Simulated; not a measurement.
## TiC (Fm-3m): mode 4 T1u against volume, fitted and tested on a withheld row

The database entry behind the starting cell differs from later determinations by our own check (0.1 to 0.3 % short, probably kX units), so it need not match the best structure at ambient conditions.

System: TiC (Fm-3m), 1 C and 1 Ti in the cell. From the study “Phonons of TiC (Fm-3m) against volume”.

Method: DFT PBEsol, scalar-relativistic, plane waves, PAW; PAW set soft_1. Settings shared by all rows: cutoff 420 eV, 16×16×16 k-mesh. These are harmonic frequencies at zero temperature: anharmonic shifts, linewidths and thermal expansion are left out. The PAW files were made for PBE; the program adapts parts of them to the functional of the run, but their partial waves stay those of PBE, an approximation that was not tested in this session. Only the zone centre was solved, so an instability at another wavevector cannot show here.

Each mode is tracked from rest by its pattern, and modes that stay within 0.3 cm⁻¹ of each other stand once; shape and atoms are relaxed in each cell where symmetry leaves them free; all runs use 16×16×16 k points and Methfessel-Paxton smearing of 0.2 eV.

Results; the value marked ? is withheld:

```
volume (Å³/atom)  mode 4 T1u (cm⁻¹)
          8.9002              650.5
           9.098              627.9
          9.2958              605.8
          9.4936              584.2
          9.6914                  ?
          9.7902              552.8
          9.8891              542.5
          10.087              522.3
          10.285              502.6
          10.482              483.3
```

**Question.** Fit the rows given and predict the mode 4 T1u at volume = 9.6914 Å³/atom.

**Law.** A mode obeys ln ω = const − γ ln V where its Grüneisen parameter γ is constant; over this range γ drifts, so a cubic in u = ln(V/9.7902) is fitted. In symbols, ln ω = c0 + c1 u + c2 u² + c3 u³, with mode 4 T1u in cm⁻¹.

**Fit.** Least squares on 9 rows gives c0 = 6.3149, c1 = -1.8468, c2 = -1.6326 and c3 = -1.8617.

```
volume (Å³/atom)    ln ω  computed     fit  computed − fit
          8.9002  6.4777     650.5  650.47            0.03
           9.098  6.4424     627.9  627.83            0.07
          9.2958  6.4065     605.8  605.75            0.05
          9.4936  6.3702     584.2  584.19            0.01
          9.7902  6.3150     552.8  552.75            0.05
          9.8891  6.2962     542.5  542.49            0.01
          10.087  6.2582     522.3  522.30            0.00
          10.285  6.2198     502.6  502.53            0.07
          10.482  6.1806     483.3  483.28            0.02
```

At u = 0 the slope gives γ = −c1 = 1.85, and γ changes by −2 c2 = 3.27 per unit of ln V.

**Prediction.** At volume = 9.6914 Å³/atom, the fit gives ln ω = 6.3335, so the law predicts 563.10 cm⁻¹. The computed value is 563.1 cm⁻¹, within one unit of its last digit of the prediction. The row lies between fitted rows, so this is an interpolation.

Measured cost of this study's runs, whether or not they are used above (PBEsol, TiC, 2 atoms, k-mesh 16×16×16, cutoff 420 eV), all on 4 threads of AMD EPYC 7B13 (Zen 3), shared host:

| run | runs | wall time |
| --- | --- | --- |
| cell relaxation | 2 | 2.3 to 2.9 s each |
| DFPT phonons | 10 | 5.5 to 6.4 s each |
| SCF | 9 | 0.66 to 0.75 s each |

[Logs are printed without paths, hosts, clocks, repeated set-up lines and the standing remarks that a program may print on its own settings, such as how far it seeks lower states.]

[Hosts, paths, dates, database ids (printed as entryN), source tags and the programs' standing remarks are cut or masked in the printed files.]
